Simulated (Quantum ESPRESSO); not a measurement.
# Monolayer H-MoSe2: surface electronic structure, part 3 of 5

Aim: the bands that angle-resolved photoemission would see on monolayer H-MoSe2, and the vacuum level.

What experiments report for this system:
- Band energy, valence band maximum at K minus that at Gamma: 0.44 eV (micro-ARPES; exfoliated monolayer, graphene cap, graphite support; 110 K; Monolayer on graphite with graphene cap; analyzer energy resolution about 50 meV). “Determination of band offsets, hybridization, and exciton binding in 2D semiconductor heterostructures”, 2017, pmc:5298850.
- Spin–orbit splitting, valence band splitting at K: 180 meV (ARPES (earlier work); monolayer MoSe2; rounded literature value quoted for comparison). Quoted in “Electronic Structure, Surface Doping, and Optical Response in Epitaxial WSe2 Thin Films”, 2016, arxiv:1603.06308.
- Work function, local work function difference between wire and hole regions (not absolute): 0.16 eV (field emission resonance spectroscopy with STM; MBE-grown islands on hBN nanomesh on Ru(0001); 77 K; Work function difference approximated from first field emission resonance peak; modulation imposed by underlying hBN/Ru moiré, not an absolute work function). “Band gap renormalization and work function tuning in MoSe2/hBN/Ru(0001) heterostructures”, 2016, arxiv:1609.01777.

Quantum ESPRESSO 7.5; DFT, PBEsol, plane waves, ultrasoft GBRV pseudopotentials, scalar-relativistic (the session's first sound run).

So far, gap on the k-mesh (eV): step 2 (relaxing the atoms) 1.50; step 3 (self-consistent run) 1.50.

## 5. Bands by layer

The bands are solved at chosen points on the fixed potential, and their plane-wave coefficients give each state's share by layer.

bands.in

```
&control
  calculation = 'bands'
  prefix = 'pes'
  outdir = './tmp'
  pseudo_dir = './pp'
  verbosity = 'high'
/
&system
  ibrav = 0
  nat = 3
  ntyp = 2
  ecutwfc = 40.0
  ecutrho = 200.0
  occupations = 'smearing'
  nbnd = 21
  smearing = 'fd'
  degauss = 0.00147
/
&electrons
  conv_thr = 1.8e-08
  mixing_beta = 0.3
  electron_maxstep = 120
  mixing_mode = 'local-TF'
  diago_full_acc = .true.
/
ATOMIC_SPECIES
Se 78.9710 se_pbesol_v1.uspp.F.UPF
Mo 95.9500 mo_pbesol_v1.uspp.F.UPF
CELL_PARAMETERS angstrom
 3.292001890 0.000000000 0.000000000
 -1.646000940 2.850955940 0.000000000
 0.000000000 0.000000000 18.225536390
ATOMIC_POSITIONS crystal
Se 0.000000000 0.000000000 0.590462890
Mo 0.333333330 0.666666670 0.499942800
Se 0.000000000 0.000000000 0.409416980
K_POINTS crystal
48
 0.33333333 0.33333333 0.00000000 1
 0.31666667 0.31666667 0.00000000 1
 0.30000000 0.30000000 0.00000000 1
 0.28333333 0.28333333 0.00000000 1
 0.26666667 0.26666667 0.00000000 1
 0.25000000 0.25000000 0.00000000 1
 ! [... 40 more points ...]
 0.36666667 0.26666667 0.00000000 1
 0.35000000 0.30000000 0.00000000 1
```

On the command line:

```bash
$ OMP_NUM_THREADS=1 mpirun -n 4 pw.x -nk 4 -in bands.in > bands.out
```

What it wrote:

```text
[banner, memory and clock lines left out]
Program PWSCF v.7.5 starts

          URL

     Atomic positions and unit cell read from directory:
     ./tmp/pes.save/

     Message from routine setup:
     using ibrav=0 with symmetry is DISCOURAGED, use correct ibrav instead

     G-vector sticks info

     bravais-lattice index     =            0
     lattice parameter (alat)  =       6.2210  a.u.
     unit-cell volume          =    1154.3234 (a.u.)^3
     number of atoms/cell      =            3
     number of atomic types    =            2
     number of electrons       =        26.00
     number of Kohn-Sham states=           21
     kinetic-energy cutoff     =      40.0000  Ry
     charge density cutoff     =     200.0000  Ry
     Exchange-correlation= SLA  PW   PSX  PSC
                           (   1   4  10   8   0   0   0)

     celldm(1)=   6.220982  celldm(2)=   0.000000  celldm(3)=   0.000000
     celldm(4)=   0.000000  celldm(5)=   0.000000  celldm(6)=   0.000000

     crystal axes: (cart. coord. in units of alat)
               a(1) = (   1.000000   0.000000   0.000000 )
               a(2) = (  -0.500000   0.866025   0.000000 )
               a(3) = (   0.000000   0.000000   5.536308 )

     reciprocal axes: (cart. coord. in units 2 pi/alat)
               b(1) = (  1.000000  0.577351 -0.000000 )
               b(2) = (  0.000000  1.154701  0.000000 )
               b(3) = (  0.000000 -0.000000  0.180626 )

     PseudoPot. # 1 for Se read from file:
     ./pp/se_pbesol_v1.uspp.F.UPF
     Pseudo is Ultrasoft + core correction, Zval =  6.0
     Generated by new atomic code, or converted to UPF format
     Using radial grid of  877 points,  6 beta functions with:
                l(1) =   0
                l(2) =   0
                l(3) =   1
                l(4) =   1
                l(5) =   2
                l(6) =   2
     Q(r) pseudized with  8 coefficients,  rinner =    1.300   1.300   1.300
                                                       1.300   1.300

     PseudoPot. # 2 for Mo read from file:
     ./pp/mo_pbesol_v1.uspp.F.UPF
     Pseudo is Ultrasoft + core correction, Zval = 14.0
     Generated by new atomic code, or converted to UPF format
     Using radial grid of  889 points,  6 beta functions with:
                l(1) =   0
                l(2) =   0
                l(3) =   1
                l(4) =   1
                l(5) =   2
                l(6) =   2
     Q(r) pseudized with  6 coefficients,  rinner =    1.000   1.000   1.000
                                                       1.000   1.000

     atomic species   valence    mass     pseudopotential
     Se                6.00    78.97100     Se( 1.00)
     Mo               14.00    95.95000     Mo( 1.00)

      6 Sym. Ops. (no inversion) found

                                    s                        frac. trans.

      isym =  1     identity

 cryst.   s( 1) = (     1          0          0      )
                  (     0          1          0      )
                  (     0          0          1      )

 cart.    s( 1) = (  1.0000000 -0.0000000  0.0000000 )
                  (  0.0000000  1.0000000  0.0000000 )
                  (  0.0000000  0.0000000  1.0000000 )

      isym =  2     120 deg rotation - cryst. axis [0,0,1]

 cryst.   s( 2) = (     0          1          0      )
                  (    -1         -1          0      )
                  (     0          0          1      )

 cart.    s( 2) = ( -0.5000000 -0.8660258  0.0000000 )
                  (  0.8660250 -0.5000000  0.0000000 )
                  (  0.0000000  0.0000000  1.0000000 )

      isym =  3     120 deg rotation - cryst. axis [0,0,-1]

 cryst.   s( 3) = (    -1         -1          0      )
                  (     1          0          0      )
                  (     0          0          1      )

 cart.    s( 3) = ( -0.5000000  0.8660258  0.0000000 )
                  ( -0.8660250 -0.5000000  0.0000000 )
                  (  0.0000000  0.0000000  1.0000000 )

      isym =  4     inv. 180 deg rotation - cart. axis [1,0,0]

 cryst.   s( 4) = (    -1          0          0      )
                  (     1          1          0      )
                  (     0          0          1      )

 cart.    s( 4) = ( -1.0000000  0.0000000  0.0000000 )
                  (  0.0000000  1.0000000  0.0000000 )
                  (  0.0000000  0.0000000  1.0000000 )

      isym =  5     inv. 180 deg rotation - cryst. axis [0,1,0]

 cryst.   s( 5) = (     1          1          0      )
                  (     0         -1          0      )
                  (     0          0          1      )

 cart.    s( 5) = (  0.5000000  0.8660258  0.0000000 )
                  (  0.8660250 -0.5000000  0.0000000 )
                  (  0.0000000  0.0000000  1.0000000 )

      isym =  6     inv. 180 deg rotation - cryst. axis [1,1,0]

 cryst.   s( 6) = (     0         -1          0      )
                  (    -1          0          0      )
                  (     0          0          1      )

 cart.    s( 6) = (  0.5000000 -0.8660258  0.0000000 )
                  ( -0.8660250 -0.5000000  0.0000000 )
                  (  0.0000000  0.0000000  1.0000000 )

   Cartesian axes

     site n.     atom                  positions (alat units)
         1        Se     tau(   1) = (   0.0000000   0.0000000   3.2689844  )
         2        Mo     tau(   2) = (  -0.0000000   0.5773500   2.7678373  )
         3        Se     tau(   3) = (   0.0000000   0.0000000   2.2666585  )

   Crystallographic axes

     site n.     atom                  positions (cryst. coord.)
         1        Se     tau(   1) = (  0.0000000  0.0000000  0.5904629  )
         2        Mo     tau(   2) = (  0.3333333  0.6666667  0.4999428  )
         3        Se     tau(   3) = (  0.0000000  0.0000000  0.4094170  )

     number of k points=    48  Fermi-Dirac smearing, width (Ry)=  0.0015
                       cart. coord. in units 2pi/alat
        k(    1) = (   0.3333333   0.5773505   0.0000000), wk =   0.0416667
        k(    2) = (   0.3166667   0.5484830   0.0000000), wk =   0.0416667
        k(    3) = (   0.3000000   0.5196155   0.0000000), wk =   0.0416667
        k(    4) = (   0.2833333   0.4907480   0.0000000), wk =   0.0416667
        k(    5) = (   0.2666667   0.4618804   0.0000000), wk =   0.0416667
        k(    6) = (   0.2500000   0.4330129   0.0000000), wk =   0.0416667
        k(    7) = (   0.2333333   0.4041454   0.0000000), wk =   0.0416667
        k(    8) = (   0.2166667   0.3752779   0.0000000), wk =   0.0416667
        k(    9) = (   0.2000000   0.3464103   0.0000000), wk =   0.0416667
        k(   10) = (   0.1833333   0.3175428   0.0000000), wk =   0.0416667
        k(   11) = (   0.1666667   0.2886753   0.0000000), wk =   0.0416667
        k(   12) = (   0.1500000   0.2598077   0.0000000), wk =   0.0416667
        k(   13) = (   0.1333333   0.2309402   0.0000000), wk =   0.0416667
        k(   14) = (   0.1166667   0.2020727   0.0000000), wk =   0.0416667
        k(   15) = (   0.1000000   0.1732052   0.0000000), wk =   0.0416667
        k(   16) = (   0.0833333   0.1443376   0.0000000), wk =   0.0416667
[...]
cryst. coord.
[...]
k(   41) = (   0.4666667   0.0666667   0.0000000), wk =   0.0416667
        k(   42) = (   0.4500000   0.1000000   0.0000000), wk =   0.0416667
        k(   43) = (   0.4333333   0.1333333   0.0000000), wk =   0.0416667
        k(   44) = (   0.4166667   0.1666667   0.0000000), wk =   0.0416667
        k(   45) = (   0.4000000   0.2000000   0.0000000), wk =   0.0416667
        k(   46) = (   0.3833333   0.2333333   0.0000000), wk =   0.0416667
        k(   47) = (   0.3666667   0.2666667   0.0000000), wk =   0.0416667
        k(   48) = (   0.3500000   0.3000000   0.0000000), wk =   0.0416667

     Dense  grid:    54893 G-vectors     FFT dimensions: (  30,  30, 160)

     Smooth grid:    39535 G-vectors     FFT dimensions: (  25,  25, 144)

     Dynamical RAM for                 wfc:       1.58 MB

     Dynamical RAM for     wfc (w. buffer):       1.58 MB

     Dynamical RAM for           str. fact:       1.68 MB

     Dynamical RAM for           local pot:       0.00 MB

     Dynamical RAM for          nlocal pot:       4.06 MB

     Dynamical RAM for                qrad:       2.27 MB

     Dynamical RAM for          rho,v,vnew:       5.81 MB

     Dynamical RAM for           G-vectors:       3.44 MB

     Dynamical RAM for          h,s,v(r/c):       0.08 MB

     Dynamical RAM for          <psi|beta>:       0.02 MB

     Dynamical RAM for                 psi:       3.16 MB

     Dynamical RAM for                hpsi:       3.16 MB

     Dynamical RAM for                spsi:       3.16 MB

     Dynamical RAM for      wfcinit/wfcrot:       3.17 MB

     Dynamical RAM for           addusdens:      39.99 MB

     The potential is recalculated from file :
     ./tmp/pes.save/charge-density

     negative rho (up, down):  2.479E-03 0.000E+00
     Starting wfcs are   21 randomized atomic wfcs

     Band Structure Calculation
     Davidson diagonalization with overlap

     Computing kpt #:     1  of    12 on this pool

     Computing kpt #:     2  of    12 on this pool

     Computing kpt #:     3  of    12 on this pool

     Computing kpt #:     4  of    12 on this pool

     Computing kpt #:     5  of    12 on this pool

     Computing kpt #:     6  of    12 on this pool

     Computing kpt #:     7  of    12 on this pool

     Computing kpt #:     8  of    12 on this pool

     Computing kpt #:     9  of    12 on this pool

     Computing kpt #:    10  of    12 on this pool

     Computing kpt #:    11  of    12 on this pool

     Computing kpt #:    12  of    12 on this pool

     ethr =  6.92E-11,  avg # of iterations = 70.8

     End of band structure calculation

          k = 0.3333 0.5774 0.0000 (  4926 PWs)   bands (ev):

   -60.6059 -34.8368 -34.8030 -34.7574 -12.1447 -12.0424  -5.0622  -4.5130
    -3.9763  -3.3442  -2.8825  -2.0085   0.0790   1.5781   2.7326   3.2763
     4.6099   6.6866   6.9550   9.0682   9.8722

          k = 0.3167 0.5485 0.0000 (  4916 PWs)   bands (ev):

   -60.6060 -34.8407 -34.7977 -34.7576 -12.1550 -12.0484  -5.0466  -4.5938
    -3.8780  -3.3331  -2.8968  -1.9844   0.0528   1.6095   2.7447   3.2381
     4.5922   6.6249   7.0799   9.0028   9.7075

          k = 0.3000 0.5196 0.0000 (  4912 PWs)   bands (ev):

   -60.6063 -34.8473 -34.7865 -34.7584 -12.1881 -12.0674  -4.9966  -4.7317
    -3.6875  -3.3000  -2.9368  -1.9129  -0.0216   1.6957   2.7727   3.1238
     4.5445   6.6020   7.2922   8.8251   9.3274

          k = 0.2833 0.4907 0.0000 (  4902 PWs)   bands (ev):

   -60.6069 -34.8523 -34.7734 -34.7598 -12.2464 -12.1000  -4.9088  -4.8449
    -3.5235  -3.2109  -2.9908  -1.8044  -0.1271   1.8117   2.8031   2.9486
     4.4781   6.6687   7.5224   8.5818   8.9047

          k = 0.2667 0.4619 0.0000 (  4922 PWs)   bands (ev):

   -60.6078 -34.8542 -34.7619 -34.7598 -12.3306 -12.1463  -4.9121  -4.7819
    -3.4595  -3.0447  -3.0208  -1.6720  -0.2425   1.9246   2.7423   2.8220
     4.4059   6.8089   7.7259   8.3039   8.5262

          k = 0.2500 0.4330 0.0000 (  4932 PWs)   bands (ev):

   -60.6090 -34.8525 -34.7646 -34.7461 -12.4394 -12.2051  -4.9289  -4.6164
    -3.4621  -3.0873  -2.7781  -1.5271  -0.3510   1.9977   2.5468   2.8170
     4.3400   6.9902   7.7547   8.0059   8.3089

          k = 0.2333 0.4041 0.0000 (  4926 PWs)   bands (ev):

   -60.6104 -34.8469 -34.7679 -34.7327 -12.5699 -12.2748  -4.8985  -4.4149
    -3.4994  -3.1107  -2.5246  -1.3789  -0.4430   1.9878   2.4175   2.7810
     4.2866   7.1176   7.6062   7.6964   8.1783

          k = 0.2167 0.3753 0.0000 (  4936 PWs)   bands (ev):

   -60.6121 -34.8375 -34.7719 -34.7198 -12.7177 -12.3533  -4.8288  -4.1819
    -3.5605  -3.1087  -2.2761  -1.2347  -0.5169   1.8977   2.3712   2.7154
     4.2438   6.9633   7.3834   7.6668   7.9708

          k = 0.2000 0.3464 0.0000 (  4948 PWs)   bands (ev):

[...]
4.2024   6.6646   7.0744   7.5838   8.0336

          k = 0.1833 0.3175 0.0000 (  4944 PWs)   bands (ev):

[...]
4.1512   6.3556   6.7752   7.3236   8.2975

          k = 0.1667 0.2887 0.0000 (  4932 PWs)   bands (ev):

[...]
4.0809   6.0617   6.4906   7.0620   8.4658

          k = 0.1500 0.2598 0.0000 (  4930 PWs)   bands (ev):

[...]
3.9874   5.7898   6.2242   6.8153   8.2617

          k = 0.1333 0.2309 0.0000 (  4928 PWs)   bands (ev):

[...]
3.8711   5.5428   5.9789   6.5870   8.0608

          k = 0.1167 0.2021 0.0000 (  4927 PWs)   bands (ev):

[...]
3.7369   5.3218   5.7574   6.3778   7.8708

          k = 0.1000 0.1732 0.0000 (  4929 PWs)   bands (ev):

[...]
3.5925   5.1275   5.5618   6.1869   7.6974

          k = 0.0833 0.1443 0.0000 (  4929 PWs)   bands (ev):

[...]
3.4471   4.9598   5.3937   6.0122   7.4209

[...]
k = 0.4667 0.3464 0.0000 (  4932 PWs)   bands (ev):

[...]
4.0265   5.6443   7.8349   7.8790   8.3356

          k = 0.4500 0.3753 0.0000 (  4944 PWs)   bands (ev):

[...]
3.9512   5.7319   8.0909   8.2316   8.4860

          k = 0.4333 0.4041 0.0000 (  4946 PWs)   bands (ev):

[...]
4.0509   5.8394   8.3874   8.3909   8.9380

          k = 0.4167 0.4330 0.0000 (  4942 PWs)   bands (ev):

[...]
4.1837   5.9629   8.5000   8.6365   8.8433

          k = 0.4000 0.4619 0.0000 (  4936 PWs)   bands (ev):

   -60.6071 -34.8710 -34.7601 -34.7527 -12.2495 -12.1085  -5.1418  -4.9091
    -3.6688  -2.9488  -2.6139  -1.8243  -0.1256   1.8780   2.8912   3.0464
     4.3185   6.1010   8.2978   8.6195   9.0012

          k = 0.3833 0.4907 0.0000 (  4904 PWs)   bands (ev):

   -60.6066 -34.8611 -34.7688 -34.7591 -12.2106 -12.0835  -4.9657  -4.9636
    -3.6680  -2.9617  -2.9416  -1.8785  -0.0643   1.7790   2.9001   3.0296
     4.4390   6.2530   7.8510   8.7531   9.2657

          k = 0.3667 0.5196 0.0000 (  4900 PWs)   bands (ev):

   -60.6062 -34.8507 -34.7843 -34.7582 -12.1771 -12.0623  -5.0130  -4.7783
    -3.7314  -3.2149  -2.9194  -1.9381   0.0012   1.6821   2.8018   3.1530
     4.5325   6.4169   7.4453   8.8924   9.5236

          k = 0.3500 0.5485 0.0000 (  4900 PWs)   bands (ev):

   -60.6060 -34.8413 -34.7972 -34.7576 -12.1536 -12.0478  -5.0487  -4.6019
    -3.8802  -3.3236  -2.8943  -1.9878   0.0561   1.6073   2.7484   3.2422
     4.5906   6.5840   7.1163   9.0138   9.7540

     XML data file, pseudopotentials, collected wavefunctions

                                        0.00s GPU  (     848 calls)
```

Elapsed: 26 s, on 4 MPI ranks of Arm Neoverse V2, shared host; 1.7 min of CPU time.

A(k,E), total over k along the path and E. Zero: valence-band maximum.

Ten even steps from '_' (0.04 eV⁻¹) to '@' (3.99 eV⁻¹), each cell a mean:
```
__....::::::::::..............__....::----------==----....__
::..__________..::----==++==------::....::----------::....::
--====--::......::==##@@@@@@%%++--::::--::..........--++==--
::::--==++++++++****++::..::==******==::::------------::::::
..::----==--======::..________..----==++++==----------::....
::::..__........____________________..________________..::::
____________________________________________________________
....____________________________________________________....
::::::....____....::----------::....________......::::::::::
____..::----==++++==--::::::----------::--++++++--....______
______..------::::::==******++----++****==--::..--..________
..::::::..::----==++====++====++**==--------------==--::....
::::....::::..::====####**####==::::--::::........::--::::::
--::::==::..--======--......::====......::--------::--==----
==++**++==--====--..__________..--==::............::::--++==
--==--::--++==::__________________::==++--------------------
--::..::--::::..__________________....::--::..............--
====++==----::::::..__________..::::::--::::----------======
::::......______..::::::::::::::..____..::::::....::----::::
________________________..________________..::::::..________
____________________________________________________________
____________________________________________________________
```
Columns: k along the path (Å⁻¹) from 0 to 3.01; rows upwards: E (eV) from -7.12 to 4.19.

A(k,E), top over k along the path and E. Zero: valence-band maximum.

Values in eV⁻¹, 12 rows by 16 columns, each cell a mean:
```
0.08 0.10 0.17 0.24 0.27 0.23 0.35 0.26 0.24 0.28 0.28 0.34 0.36 0.39 0.16 0.09
0.31 0.30 0.23 0.21 0.38 0.84 0.91 0.93 0.62 0.36 0.24 0.14 0.11 0.14 0.31 0.31
0.09 0.15 0.26 0.40 0.43 0.18 0.09 0.11 0.30 0.37 0.33 0.20 0.11 0.10 0.09 0.09
0.04 0.03 0.05 0.07 0.06 0.05 0.04 0.05 0.05 0.05 0.04 0.03 0.03 0.03 0.03 0.04
0.10 0.10 0.08 0.09 0.16 0.20 0.20 0.20 0.17 0.08 0.06 0.09 0.14 0.15 0.12 0.11
0.05 0.11 0.33 0.43 0.39 0.37 0.36 0.38 0.40 0.47 0.42 0.39 0.38 0.23 0.07 0.05
0.27 0.29 0.27 0.26 0.33 0.41 0.47 0.44 0.35 0.34 0.34 0.31 0.30 0.42 0.37 0.27
0.48 0.54 0.37 0.35 0.37 0.21 0.09 0.13 0.32 0.24 0.18 0.22 0.23 0.26 0.49 0.50
0.46 0.34 0.44 0.38 0.12 0.03 0.02 0.03 0.06 0.30 0.45 0.29 0.24 0.24 0.28 0.44
0.48 0.46 0.32 0.21 0.18 0.10 0.05 0.07 0.15 0.20 0.26 0.33 0.33 0.33 0.41 0.48
0.10 0.08 0.05 0.03 0.04 0.11 0.15 0.14 0.07 0.03 0.06 0.21 0.27 0.27 0.18 0.10
0.02 0.02 0.01 0.01 0.01 0.01 0.01 0.01 0.01 0.01 0.01 0.02 0.04 0.03 0.02 0.02
```
Columns: k along the path (Å⁻¹) from 0 to 3.01; rows upwards: E (eV) from -7.12 to 4.19.

A(k,E), middle over k along the path and E. Zero: valence-band maximum.

Ten even steps from '0' (0.01 eV⁻¹) to '9' (1.13 eV⁻¹), each cell a mean:
```
111111110000000000111222222111
321000011112321111111222222123
566321111355455321221111124765
224876655531012455433566775322
234555443100000134568888766432
432112210000000000111111111244
100000000000000000000000000011
211000000000000000000000000122
555311111222222210000001134555
012344443211111123333444211110
000011111124443213554211110000
001001234543333554211111111100
100011012479998421211000001011
001111122442123421011111111110
333222223100000133100001111123
222223320000000002332333333222
100111110000000001111111100001
112222233100000123321000001111
000000001233333310001100011100
000000000001110000000011100000
000000000000000000000000000000
000000000000000000000000000000
```
Columns: k along the path (Å⁻¹) from 0 to 3.01; rows upwards: E (eV) from -7.12 to 4.19.

(Part 3 of 5 ends here.)

[Logs are printed without paths, hosts, clocks, repeated set-up lines and the standing remarks that a program may print on its own settings, such as how far it seeks lower states.]

[Hosts, paths, dates, database ids (printed as entryN), source tags and the programs' standing remarks are cut or masked in the printed files.]

[Maps of the electrostatic potential energy from the unnamed code leave out the sawtooth potential of an applied field or a dipole correction, so their vacuum need not be flat; work functions include it.]
